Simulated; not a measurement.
CeAlAu: unfolded bands. It takes space group P6_3/mmc (No. 194, hexagonal). The conventional cell has a = 4.523 Å, b = 4.523 Å, c = 7.564 Å, α = 90.00°, β = 90.00°, γ = 120.00°. Nearest to Au lie 3 Al at 2.61 Å and 6 Ce at 3.22 Å. Ce has 6 Au at 3.22 Å and 6 Al at 3.22 Å nearest. Al has 3 Au at 2.61 Å and 6 Ce at 3.22 Å nearest. Farther neighbours are not listed. The calculation used DFT, LDA+U, plane-wave PAW, default files, scalar-relativistic, with cutoff 420 eV, 12×12×6 k-mesh, Fermi-Dirac occupations, smearing width 0.05 eV, collinear spin, photon energies (21.2, 100, 1486.7, 5414.7, 9251.7) eV, gaussian fwhm 0.15 eV, lorentzian fwhm at zero 0.05 eV, lorentzian slope 0.08 eV per eV, sample temperature 300 K, light linear, emission gaussian fwhm 0.5 eV, DOS k mesh 12×12×6, DOS method tetrahedron, spectral half width 0.2 eV, supercell matrix ([1, 0, 0], [0, 1, 0], [0, 0, 2]), paw, starting moments 0 0 1 1 0 0 μB. The least gap of the main run, on its meshes and path is under 0.05 eV or none. The weight of the stored levels near the edges (6 eV each way at most) held by levels of under half a state is 22 %, in 10.2 levels a point and the strongest listed peak within 13 eV of the zero, at 1486.7 eV is 5.0 eV binding, mostly Au 5d. The strongest listed peak within 13 eV of the zero, at 21.2 eV is 5.0 eV binding, mostly Au 5d and the Au 5d centre of the filled part is -4.93 eV (9.5 states an atom). It took 1 run, 69 s in all on 4 threads of Intel Xeon Platinum 8559C (Emerald Rapids), shared host (the runs of this entry). In CeAlAu, 41 % of the unfolded weight of the stored levels near the edges (6 eV each way at most) lies in levels of weight 0.8 or more, which follow one band of the small cell, and 22 % in levels under 0.5 (counting the strongest levels, 40 or so a point); close or degenerate levels can share a band's weight without a visible splitting, and the cell has no clear gap on its mesh. At 21.2 eV the valence spectrum has its highest listed peaks within 10.8 eV at 0.1 eV (Ce 5d), 0.6 eV (Ce 5d) and 5.0 eV (Au 5d). In doubt: a part-filled 4f shell, where there is one, can sit in one of many states, so energies may not be the lowest and differences between runs may mislead; derivatives with an open 4f shell can jump between states, which bears on forces and vibrations. The run is spin-polarised, with a total moment of 2.29 μB a cell (absolute 2.30). The program's warnings: filled band counts differ across k points, given moment on shells and open shell order search. Band theory can't give the multiplets or the screened and unscreened peaks that open f shells show in photoemission, so the f part is a rough guide. Spin–orbit coupling is left out, which matters for the heavy atoms here.

```xyz
6
Lattice="4.5229 0.0000 0.0000 -2.2614 3.9169 0.0000 0.0000 0.0000 7.5636" Properties=species:S:1:pos:R:3 pbc="T T T"
Au    2.2614    1.3056    5.6727
Au    0.0000    2.6113    1.8909
Ce    0.0000    0.0000    0.0000
Ce    0.0000    0.0000    3.7818
Al    2.2614    1.3056    1.8909
Al    0.0000    2.6113    5.6727
```

[Logs are printed without paths, hosts, clocks, repeated set-up lines and the standing remarks that a program may print on its own settings, such as how far it seeks lower states.]

[Hosts, paths, dates, database ids (printed as entryN), source tags and the programs' standing remarks are cut or masked in the printed files.]

[Maps of the electrostatic potential energy from the program leave out the sawtooth potential of an applied field or a dipole correction, so their vacuum need not be flat; work functions include it.]
